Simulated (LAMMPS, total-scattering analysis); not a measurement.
**Which pattern belongs to which temperature?**

Mg20Si80 (Mg 20.0, Si 80.0 atom %) was run from a melt by classical molecular dynamics (LAMMPS) with the MEAM Al-Si-Mg-Cu-Fe potential (Jelinek et al., Phys. Rev. B 85, 245102 (2012)), 400 atoms, and sampled at 300, 1300 and 1870 K. The totals are in Faber–Ziman form. Below 4 Å⁻¹ the partials are summed on the cell's own reciprocal vectors (from 0.30 Å⁻¹) and folded with a Gaussian of σ = 0.07 Å⁻¹; above it they are transforms of g(r) out to 10.5 Å, tapered over the last 40 %. X-rays take neutral-atom form factors, neutrons coherent lengths (Mg 5.375, Si 4.15071 fm). G(r) = 4πrρ₀[g(r) − 1] carries the resolution of a Lorch-windowed transform up to 30 Å⁻¹. The patterns are simulated, not measured. The potential was fitted to crystals; liquid densities are rough.

neutron S(Q):

```
Q (Å⁻¹)     A     B     C
   1.00  0.12  0.07  0.07
   1.25  0.15  0.09  0.06
   1.50  0.24  0.16  0.12
   1.75  0.45  0.37  0.34
   2.00  0.74  0.66  0.63
   2.25  1.07  1.05  0.98
   2.50  1.31  1.38  1.34
   2.75  1.43  1.52  1.43
   3.00  1.32  1.37  1.54
   3.25  1.12  1.13  1.30
   3.50  0.94  0.87  0.88
   3.75  0.79  0.74  0.61
   4.00  0.76  0.73  0.64
   4.25  0.83  0.80  0.75
   4.50  0.96  0.95  0.95
   4.75  1.08  1.11  1.15
   5.00  1.14  1.20  1.24
   5.25  1.13  1.17  1.21
   5.50  1.07  1.07  1.12
   5.75  1.01  0.98  0.98
   6.00  0.95  0.93  0.87
   6.25  0.92  0.90  0.85
   6.50  0.92  0.92  0.90
   6.75  0.96  0.96  0.98
   7.00  1.00  1.01  1.04
   7.25  1.03  1.05  1.07
   7.50  1.04  1.06  1.07
   7.75  1.04  1.04  1.05
   8.00  1.03  1.01  1.01
```

Maxima of the neutron G(r), r in Å (Å⁻²): A: 2.70 (1.5), 5.46 (0.1); B: 2.73 (1.9), 5.29 (0.1); C: 2.78 (2.2), 4.82 (0.2), 8.24 (0.1).

**Question.** Match A to C with the temperatures and say which state each is in.

The highest of the first maxima of G(r) sinks as thermal motion grows: C 2.25, B 1.90, A 1.53. The oscillations beyond 6 Å have r.m.s. C 0.07, B 0.03, A 0.03 Å⁻².

| pattern | T (K) | state | density (g/cm³) | largest m.s.d. (Å²) | Q6 |
| --- | --- | --- | --- | --- | --- |
| C | 300 | rigid | 2.212 | 0.09 | 0.04 |
| B | 1300 | liquid | 2.097 | 17.76 | 0.03 |
| A | 1870 | liquid | 1.931 | 54.47 | 0.03 |

Q6 is the global bond-order parameter: in a liquid or glass it falls as one over the root of the number of bonds (a few hundredths in 600 atoms, up to 0.15 in 64), and in a crystal it lies between about 0.1 and 0.65 by structure.

Measured cost of a run of the study that this comes from (LAMMPS, dynamics of 34454 steps in all, MgSi4, 400 atoms): 51 s on 1 thread of Intel Xeon 6975P-C (Granite Rapids), shared host.

[Logs are printed without paths, hosts, clocks, repeated set-up lines and the standing remarks that a program may print on its own settings, such as how far it seeks lower states.]
